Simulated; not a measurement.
# CeMg (Pm-3m): vibrational entropy S against temperature, fitted and tested on a withheld row

System: CeMg (Pm-3m), 1 Ce and 1 Mg in the cell. Cell as run: a = 3.752, b = 3.752, c = 3.752 Å, angles 90.0, 90.0, 90.0°, 2 atoms. From the study “Lattice dynamics of CeMg (Pm-3m)”.

Method: DFT PBEsol, scalar-relativistic, plane waves, PAW. Settings shared by all rows: cutoff 420 eV, 12×12×12 k-mesh, 4×4×4 q-mesh, Methfessel-Paxton occupations, smearing width 0.2 eV. This run has no spin polarisation, although Ce can carry a moment. The phonon runs are without spin polarisation, although Ce often carries a moment. The 4f shell is treated without a U, so valence and screening may be off. Spin-orbit coupling is left out, which can matter for the heavy elements here. These are harmonic frequencies at zero temperature: anharmonic shifts, linewidths and thermal expansion are left out.

Harmonic thermodynamic functions per atom, from the density of states. Interpolated from a 4×4×4 q mesh.

Computed values, one withheld:

```
temperature (K)  vibrational entropy S (J/mol-atom/K)
              0                                  0.00
             50                                  6.73
            100                                 15.99
            200                                 29.88
            300                                 39.25
            400                                     ?
            500                                 51.58
            600                                 56.06
            700                                 59.86
            800                                 63.17
            900                                 66.08
           1000                                 68.70
```

**Question.** Fit the rows given and predict the vibrational entropy S at temperature = 400 K.

**Law.** At high temperature the harmonic entropy is S = 3R [ln(T/θ₀) + 1] + b/T², with kθ₀ the geometric mean of ħω, so S − 3R ln T is a straight line in 1/T² (3R = 24.943 J/(mol K), T in K). Only rows from 300 K up are used. In symbols, S − 3R ln T = c0 + c1 (10⁴/T²), with vibrational entropy S in J/mol-atom/K.

**Fit.** Least squares on 7 rows: the means are 0.0338953 for 10⁴/T² and -103.467 for S − 3R ln T; the sums about the means are Sxx = 0.00758787 and Sxy = 0.0436943. So c1 = Sxy/Sxx = 5.7584 and c0 = -103.467 − c1 × 0.0338953 = -103.662.

```
temperature (K)    10⁴/T²  S − 3R ln T  computed     fit  computed − fit
            300   0.11111    -103.0217     39.25  39.250           0.000
            500      0.04    -103.4335     51.58  51.582          -0.002
            600  0.027778    -103.5012     56.06  56.059           0.001
            700  0.020408    -103.5462     59.86  59.862          -0.002
            800  0.015625    -103.5669     63.17  63.165           0.005
            900  0.012346    -103.5949     66.08  66.084          -0.004
           1000      0.01    -103.6029     68.70  68.698           0.002
```

The intercept is 3R (1 − ln θ₀), so θ₀ = exp(1 − c0/3R) = 173 K, or 121 cm⁻¹.

**Prediction.** At temperature = 400 K, 10⁴/T² = 0.0625, the fit gives S − 3R ln T = -103.3021, so the law predicts 46.145 J/mol-atom/K. The computed value is 46.15 J/mol-atom/K, within one unit of its last digit of the prediction. The row lies between fitted rows, so this is an interpolation.

Run time: 7.1 min on 4 threads of Intel Xeon Platinum 8488C (Sapphire Rapids), shared host (DFPT phonons, PBEsol, CeMg, 2 atoms, k-mesh 12×12×12, cutoff 420 eV, q-mesh 4×4×4).

[Logs are printed without paths, hosts, clocks, repeated set-up lines and the standing remarks that a program may print on its own settings, such as how far it seeks lower states.]

[Hosts, paths, dates, database ids (printed as entryN), source tags and the programs' standing remarks are cut or masked in the printed files.]
